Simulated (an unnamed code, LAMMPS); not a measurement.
## Amorphous 75SiO2-25TiO2 (mol %) (96 atoms): geometry optimisation

Aim: bring amorphous 75SiO2-25TiO2 (mol %) (96 atoms) to a nearby minimum of the energy and see what moves.

Program: the unnamed code. Level of theory: Kohn-Sham DFT, PBE, PAW (set soft_2), plane waves. Results are calculated unless marked as measured.

## 1. Starting point

The cell holds 96 atoms: 24 Si, 8 Ti and 64 O. Cell: a = 11.153 Å, b = 11.153 Å, c = 11.153 Å, α = 90.0°, β = 90.0°, γ = 90.0°. 96 atoms (24 Si, 8 Ti, 64 O) placed at random at 2.49 g/cm³, melted at 5000 K for 10 ps at fixed volume with the Morse and Coulomb pair potential with partial charges (Pedone, Malavasi, Menziani, Cormack and Segre, J. Phys. Chem. B 110, 11780 (2006)). Quenched from 5000 K to 300 K at 50 K/ps and fixed volume, held 5 ps, then minimised at fixed cell.

Limits known from the start: The quench rate of 50 K/ps is many orders above laboratory rates, so the cell is likely richer in defects and strain than a real sample. The starting topology of bonds comes from the classical model. Only the Γ point is sampled, in a cell whose shortest periodic width is 11 Å.

## 2. The classical run that made the cell

A classical potential makes the cell.

This step: classical MD, Morse and Coulomb pair potential with partial charges (Pedone, Malavasi, Menziani, Cormack and Segre, J. Phys. Chem. B 110, 11780 (2006)) (LAMMPS 22 Jul 2025 - Update 4).

The input, in.lmp:

```
# melt-quench of Si24Ti8O64
units metal
atom_style charge
boundary p p p
region box block 0 11.1529 0 11.1529 0 11.1529
create_box 3 box
mass 1 28.0850   # Si
mass 2 47.8670   # Ti
mass 3 15.9990   # O
create_atoms 1 random 24 40194 NULL overlap 1.5 maxtry 2000
create_atoms 2 random 8 40201 NULL overlap 1.5 maxtry 2000
create_atoms 3 random 64 40208 NULL overlap 1.5 maxtry 2000
pair_style hybrid/overlay pedone 5.5 coul/long 8.0
pair_coeff * * coul/long
pair_coeff 1 3 pedone 0.340554 2.006700 2.100000 1   # Si-O
pair_coeff 2 3 pedone 0.024235 2.254703 2.708943 1   # Ti-O
pair_coeff 3 3 pedone 0.042395 1.379316 3.618701 22   # O-O
set type 1 charge 2.4
set type 2 charge 2.4
set type 3 charge -1.2
kspace_style pppm 1.0e-4
neigh_modify delay 0 every 1 check yes
thermo_style custom step time temp pe press density
thermo_modify norm yes
timestep 0.002
thermo 100
min_style cg
minimize 1e-4 1e-4 200 2000
reset_timestep 0
velocity all create 5000 40195 mom yes dist gaussian
fix lim all nve/limit 0.05
fix lan all langevin 5000 5000 0.2 40196 zero yes
thermo 500
run 1000 post no
# [... 10 lines left out ...]
thermo 1250
fix md all nvt temp 300 300 0.2
run 2500 post no
unfix md
thermo 100
min_style cg
minimize 0 1e-3 2000 20000
write_dump all custom glass.dump id type xs ys zs modify sort id
```

Command:

```bash
$ lmp -in in.lmp -log none -nocite
```

Numbers of over 12 decimals in the logs are rounded to 6 here.

The log of the run:

```text
LAMMPS (22 Jul 2025 - Update 4)
Created orthogonal box = (0 0 0) to (11.1529 11.1529 11.1529)
Created 24 atoms
Created 8 atoms
Created 64 atoms
PPPM initialization ...
  G vector (1/distance) = 0.38019813
  grid = 12 12 12
  estimated relative force accuracy = 7.2419256e-05
   Step          Time           Temp          PotEng         Press         Density
         0   0              0             -3.8669548      544585.08      2.4908028
        83   0.166          0             -16.959602     -48905.307      2.4908028
83 steps with 96 atoms
Minimization stats:
  Stopping criterion = energy tolerance
[... 36 lines left out ...]
     55000   110            288.8738      -17.151445      17858.902      2.4908028
     55500   111            270.87098     -17.150217      15708.909      2.4908028
2500 steps with 96 atoms
   Step          Time           Temp          PotEng         Press         Density
     55500   111            270.87098     -17.150217      15708.909      2.4908028
     55517   111.034        270.87098     -17.187956      8300.7583      2.4908028
17 steps with 96 atoms
Minimization stats:
  Stopping criterion = linesearch alpha is zero
  Energy initial, next-to-last, final =
     -17.1502166224876  -17.1879562006059  -17.1879562006059
  Force two-norm initial, final = 13.775612 0.49105057
  Iterations, force evaluations = 17 67
```

## 3. Single point at the start

The forces at the start show how far the geometry lies from a minimum of this functional.

The input, input.yaml:

```yaml
crystal:
  lattice:
    - [11.1529, 0.0, 0.0]
    - [0.0, 11.1529, 0.0]
    - [0.0, 0.0, 11.1529]
  atoms:
    - { symbol: Si, position: [0.53936, 0.82795, 0.21711] }
    - { symbol: Si, position: [0.96825, 0.92693, 0.13823] }
    - { symbol: Si, position: [0.31831, 0.96411, 0.30245] }
    - { symbol: Si, position: [0.80159, 0.64462, 0.73514] }
    - { symbol: Si, position: [0.7077, 0.64223, 0.35182] }
    - { symbol: Si, position: [0.07165, 0.91463, 0.3934] }
    - { symbol: Si, position: [0.35309, 0.11093, 0.96772] }
    - { symbol: Si, position: [0.60999, 0.06557, 0.09389] }
    - { symbol: Si, position: [0.00849, 0.49124, 0.11332] }
    - { symbol: Si, position: [0.6687, 0.15751, 0.35182] }
    - { symbol: Si, position: [0.58547, 0.99272, 0.57224] }
    - { symbol: Si, position: [0.22141, 0.89357, 0.03974] }
    - { symbol: Si, position: [0.92918, 0.16175, 0.45996] }
    - { symbol: Si, position: [0.27994, 0.6163, 0.73207] }
    - { symbol: Si, position: [0.03571, 0.42808, 0.39551] }
    - { symbol: Si, position: [0.80979, 0.13228, 0.90387] }
    - { symbol: Si, position: [0.2421, 0.20828, 0.20754] }
    - { symbol: Si, position: [0.23989, 0.61364, 0.01353] }
    - { symbol: Si, position: [0.53874, 0.71774, 0.97733] }
    - { symbol: Si, position: [0.53472, 0.43644, 0.94048] }
    - { symbol: Si, position: [0.393, 0.42722, 0.15068] }
    - { symbol: Si, position: [0.93952, 0.68113, 0.49233] }
    - { symbol: Si, position: [0.53208, 0.75363, 0.71169] }
    - { symbol: Si, position: [0.85758, 0.01281, 0.6753] }
    - { symbol: Ti, position: [0.6949, 0.40127, 0.18035] }
    - { symbol: Ti, position: [0.70966, 0.3644, 0.74388] }
    - { symbol: Ti, position: [0.28468, 0.3841, 0.54354] }
    - { symbol: Ti, position: [0.33122, 0.1103, 0.68401] }
    - { symbol: Ti, position: [0.58961, 0.41296, 0.47172] }
    - { symbol: Ti, position: [0.96145, 0.21781, 0.1219] }
    - { symbol: Ti, position: [0.12025, 0.8652, 0.66137] }
    - { symbol: Ti, position: [0.83425, 0.69981, 0.01068] }
    - { symbol: O, position: [0.51894, 0.79583, 0.85604] }
    - { symbol: O, position: [0.11105, 0.57609, 0.06009] }
    - { symbol: O, position: [0.641, 0.56521, 0.45611] }
    - { symbol: O, position: [0.67699, 0.71027, 0.01067] }
    - { symbol: O, position: [0.76054, 0.23807, 0.81959] }
    - { symbol: O, position: [0.10172, 0.20173, 0.22267] }
    - { symbol: O, position: [0.26545, 0.58345, 0.87284] }
    - { symbol: O, position: [0.23855, 0.75687, 0.01262] }
    - { symbol: O, position: [0.35018, 0.1596, 0.83579] }
    - { symbol: O, position: [0.83266, 0.02447, 0.8136] }
    - { symbol: O, position: [0.67322, 0.35051, 0.59214] }
    - { symbol: O, position: [0.4138, 0.67115, 0.69914] }
    - { symbol: O, position: [0.01962, 0.47186, 0.2587] }
    - { symbol: O, position: [0.96959, 0.29976, 0.434] }
    - { symbol: O, position: [0.01705, 0.04216, 0.43373] }
    - { symbol: O, position: [0.72633, 0.98377, 0.61694] }
    - { symbol: O, position: [0.48224, 0.09261, 0.03092] }
    - { symbol: O, position: [0.80582, 0.13906, 0.38905] }
    - { symbol: O, position: [0.32479, 0.5467, 0.11133] }
    - { symbol: O, position: [0.79057, 0.50211, 0.75387] }
    - { symbol: O, position: [0.64285, 0.30244, 0.36495] }
    - { symbol: O, position: [0.92781, 0.17008, 0.96798] }
    - { symbol: O, position: [0.47882, 0.76105, 0.10138] }
    - { symbol: O, position: [0.25917, 0.50164, 0.65099] }
    - { symbol: O, position: [0.17106, 0.40686, 0.4346] }
    - { symbol: O, position: [0.73844, 0.53402, 0.26156] }
    - { symbol: O, position: [0.88214, 0.67944, 0.62238] }
    - { symbol: O, position: [0.08128, 0.9284, 0.04455] }
    - { symbol: O, position: [0.48249, 0.07051, 0.63897] }
    - { symbol: O, position: [0.21629, 0.92322, 0.39728] }
    - { symbol: O, position: [0.43466, 0.40424, 0.49324] }
    - { symbol: O, position: [0.82376, 0.30208, 0.17443] }
    - { symbol: O, position: [0.62231, 0.73968, 0.2918] }
    - { symbol: O, position: [0.53846, 0.85663, 0.60928] }
    - { symbol: O, position: [0.43074, 0.37272, 0.01581] }
    - { symbol: O, position: [0.18543, 0.72764, 0.70174] }
    - { symbol: O, position: [0.02695, 0.3614, 0.06454] }
    - { symbol: O, position: [0.29582, 0.97471, 0.95084] }
    - { symbol: O, position: [0.92054, 0.05615, 0.16367] }
    - { symbol: O, position: [0.60976, 0.93233, 0.14739] }
    - { symbol: O, position: [0.88251, 0.82634, 0.09087] }
    - { symbol: O, position: [0.30872, 0.33448, 0.21697] }
    - { symbol: O, position: [0.2787, 0.23473, 0.59975] }
    - { symbol: O, position: [0.89869, 0.13414, 0.6015] }
    - { symbol: O, position: [0.22776, 0.9831, 0.66824] }
    - { symbol: O, position: [0.66281, 0.6901, 0.71576] }
    [... 12 atom lines left out ...]
    - { symbol: O, position: [0.70913, 0.09468, 0.99913] }
    - { symbol: O, position: [0.52195, 0.4421, 0.21032] }
    - { symbol: O, position: [0.85948, 0.70171, 0.85291] }
    - { symbol: O, position: [0.26878, 0.16647, 0.06973] }
    - { symbol: O, position: [0.26742, 0.9242, 0.17288] }
    - { symbol: O, position: [0.62484, 0.14079, 0.21607] }
kpoints:
  mp_grid: { grid: [1, 1, 1] }
hamiltonian:
  xc: pbe
scf:
  occupations: { method: fermi_dirac, width: 0.025 }
output:
  forces: true
```

Command:

```bash
$ dft run input.yaml --threads 4 --pin off --max-ram 8192MiB --backend cpu --events-out ev --progress --plain --runs-dir out
```

The log of the run:

```text
Engine: dft, x86_64-unknown-linux-gnu
Pseudopotentials: kind: paw
Pseudopotential: Si, paw, valence charge 4, recommended cutoff 420 eV (normal), Si.paw
Pseudopotential: Ti, paw, valence charge 12, recommended cutoff 420 eV (normal), Ti.paw
Pseudopotential: O, paw, valence charge 6, recommended cutoff 420 eV (normal), O.paw
[... 5 lines on functional and potentials left out ...]
Crystal: 96 atoms, lattice volume = 1387.278 Å³
Basis set: ecut = 420 eV, 27201 PW (Γ), exchange–correlation on 150×150×150 points (8 copies of the dense FFT grid, shifted against one another)
Bands: 384, of which v1, the nominal top of the filled ones, is band 288 counted from 1 (287 counted from 0)
Symmetry: 1 space group operations
Space group: P1 (ITA 1), of the structure as read, at distance tolerance 1.1e-4 Å
k-points: 1
[... 7 lines on functional and potentials left out ...]
Initial density: superposition of atomic densities (neutral atoms: chi_scale 0, normalization atom), corrected by the library's trained network
Initial wavefunctions: pseudopotential atomic-orbital guess
Functional: x = pbe(κ = 0.804, μ = 0.219515), c = pbe(β = 0.066725)
SCF iter   1: F=—  HF=-71673.273882 eV  |F-HF|=—  |Δ(HF+E_count)|=         —  Δρ=4.00e-3  dr2=4.28e-1  ethr=1.77e-3  ⟨swp⟩=5.0  Hψ=1546  notcnv=0  defer=62
preconditioner: auto → Resta (q_TF=auto, 2.357 Å⁻¹)  ε∞=3.6  [insulator: Δε(μ)=2.111 eV  Ē_g=13.944 eV  σ=0.025 eV  W_gap=1.00  n_scr=304 (ndim 8)  ℏωp=22.6 eV  f_vac=0.217  D(μ)=0.00/eV (n_scr^D=0)  ε∞_Penn≈3.6]
SCF iter   2: F=—  HF=-71673.223126 eV  |F-HF|=—  |Δ(HF+E_count)|=   5.08e-2  Δρ=2.59e-3  dr2=1.26e-1  ethr=7.43e-5  ⟨swp⟩=3.0  Hψ=739  notcnv=0  defer=91
SCF iter   3: F=—  HF=-71673.208576 eV  |F-HF|=—  |Δ(HF+E_count)|=   1.45e-2  Δρ=1.63e-3  dr2=6.52e-2  ethr=2.18e-5  ⟨swp⟩=3.0  Hψ=589  notcnv=0  defer=40
automatic band count: iteration 3 solves 333 bands in place of 384: the levels show a gap, and the empty bands left out lie too high to hold charge; the band table lists the bands solved (type scf.n_extra_bands for more)
SCF iter   4: F=—  HF=-71673.196858 eV  |F-HF|=—  |Δ(HF+E_count)|=   1.17e-2  Δρ=6.45e-4  dr2=1.04e-2  ethr=1.13e-5  ⟨swp⟩=2.0  Hψ=586  notcnv=0  defer=40
SCF iter   5: F=—  HF=-71673.194676 eV  |F-HF|=—  |Δ(HF+E_count)|=   2.18e-3  Δρ=3.49e-4  dr2=2.29e-3  ethr=1.81e-6  ⟨swp⟩=2.0  Hψ=586  notcnv=0  defer=40
SCF iter   6: F=—  HF=-71673.194306 eV  |F-HF|=—  |Δ(HF+E_count)|=   3.70e-4  Δρ=1.73e-4  dr2=5.07e-4  ethr=3.97e-7  ⟨swp⟩=2.0  Hψ=574  notcnv=0  defer=40
SCF iter   7: F=—  HF=-71673.194326 eV  |F-HF|=—  |Δ(HF+E_count)|=   2.08e-5  Δρ=8.34e-5  dr2=1.07e-4  ethr=8.80e-8  ⟨swp⟩=2.0  Hψ=574  notcnv=0  defer=40
SCF iter   8: F=—  HF=-71673.194321 eV  |F-HF|=—  |Δ(HF+E_count)|=   5.01e-6  Δρ=3.55e-5  dr2=1.95e-5  ethr=1.85e-8  ⟨swp⟩=2.0  Hψ=552  notcnv=0  defer=40
SCF iter   9: F=—  HF=-71673.191613 eV  |F-HF|=—  |Δ(HF+E_count)|=   2.71e-3  Δρ=1.81e-5  dr2=4.94e-6  ethr=3.38e-9  ⟨swp⟩=2.0  Hψ=618  notcnv=0  defer=40
SCF iter  10: F=—  HF=-71673.191614 eV  |F-HF|=—  |Δ(HF+E_count)|=   1.12e-6  Δρ=8.89e-6  dr2=1.20e-6  ethr=8.58e-10  ⟨swp⟩=2.0  Hψ=561  notcnv=0  defer=40
SCF iter  11: F=—  HF=-71673.191614 eV  |F-HF|=—  |Δ(HF+E_count)|=   8.71e-8  Δρ=4.85e-6  dr2=3.90e-7  ethr=2.07e-10  ⟨swp⟩=2.0  Hψ=577  notcnv=0  defer=40
SCF iter  12: F=-71673.191614 eV  HF=-71673.191614 eV  |F-HF|=1.65e-8  |Δ(HF+E_count)|=   1.22e-8  Δρ=1.90e-6  dr2=6.03e-8  ethr=1.74e-11  ⟨swp⟩=2.0  Hψ=1201  notcnv=0
SCF 1 converged in 12 iterations: F = -71673.191614 eV  dr2 = 6.03e-8
  greatest PAW one-centre occupation: 0.999 electrons in one spin orbital (limit 2), on the Ti atom at site 31 (counted from 0), in its partial waves of l = 0
SCF converged after 12 iterations
Free energy (F): -71673.191614 eV
Harris-Foulkes:  -71673.191614 eV  (|F-HF|=1.65e-8)
Internal energy: -71673.191614 eV  (E = F + TS)
E sigma→0 (E₀):  -71673.191614 eV
Fermi energy:    3.666846 eV
--- Per-component energies (eV) ---
  E_band       = -4569.900329
  E_kinetic    = 14679.754055
  E_local      = -50822.254020  (includes V_loc(G=0)·N_el)
  E_nonlocal   = 3687.297353
  E_hartree    = 19913.757195
  E_xc         = -6870.814419
  E_vxc        = -8181.767279  (∫ρ·V_xc dr)
  E_paw        = -30851.913796  (= ΣΔE_a)
  E_vpaw       = -3760.608416  (= ΣTr[D̂ρ^β])
  E_aug_tail   = 0.164394  (compensation charges beyond the density's cutoff)
  E_ewald      = -21409.182376
  E_smearing   = -0.000000  (= −TS)
  E_closure    = -0.000000  (closes the sum)
  Σ components = -71673.191614   (vs F -71673.191614, Δ=0.00e0)
--- Forces (eV/Å), atoms counted from 1 ---
  atom   1  Si    -0.66078352     0.70255374    -1.50916619
  atom   2  Si     2.46190272     0.68814007     0.47915587
  atom   3  Si    -1.70370217     0.47030054    -2.83276411
  atom   4  Si    -1.80249709    -0.17893223     0.24563821
  atom   5  Si     0.17758603    -1.20986008     0.15039036
  atom   6  Si    -0.20557646     0.75835876    -0.55774189
  atom   7  Si    -0.30554445    -1.95628263     3.01291539
  atom   8  Si    -1.43655262    -0.36725232     0.29940952
  atom   9  Si     0.51202670    -0.04431865     0.61842282
  atom  10  Si    -0.09433998    -0.10916456     0.64182516
  atom  11  Si     1.35289447    -0.03899861     0.23239969
  atom  12  Si    -0.61771295     1.13991125     2.15866609
  atom  13  Si    -0.04772521    -1.10997951     0.39499075
  atom  14  Si     1.35239092     1.17103986     1.14121728
[...]
atom  95  O      0.11257808    -0.52476776     0.33064692
  atom  96  O      0.10804633     0.80489333     0.19422250
  max |Σ_I F_I| component: 9.83e-5 eV/Å
```

Run time: 79 s. Hardware: 4 threads of AMD EPYC (Zen 3), shared host; peak memory 1.8 GiB.

Read from the output:

```yaml
free_energy: -71673.1916 eV
free_energy_per_atom: -746.5957 eV/atom
scf_cycles: 12
r_m_s_force_component: 0.8325 eV/Å
longest_force: 3.605 eV/Å
fermi_energy: 3.667 eV
```

The r.m.s. force component of 0.83 eV/Å sets the starting point.

Neighbours are counted within 2.08 Å (O-Si), 2.64 Å (O-Ti).

Length of the force by element and coordination:

| element | coordination | atoms | mean length of the force (eV/Å) | spread | least | most |
| --- | --- | --- | --- | --- | --- | --- |
| O | all | 64 | 1.13 | 0.436 | 0.344 | 2.49 |
| O | 2 | 62 | 1.14 | 0.437 | 0.344 | 2.49 |
| O | 3 | 2 | 0.744 | 0.0382 | 0.706 | 0.782 |
| Si | all | 24 | 1.79 | 0.861 | 0.538 | 3.61 |
| Ti | all | 8 | 1.14 | 0.354 | 0.605 | 1.58 |
| Ti | 4 | 6 | 1.14 | 0.362 | 0.605 | 1.58 |
| Ti | 5 | 2 | 1.14 | 0.330 | 0.805 | 1.46 |

(Part 1 of 3 ends here.)

[Logs are printed without paths, hosts, clocks, repeated set-up lines and the standing remarks that a program may print on its own settings, such as how far it seeks lower states.]

[Hosts, paths, dates, database ids (printed as entryN), source tags and the programs' standing remarks are cut or masked in the printed files.]
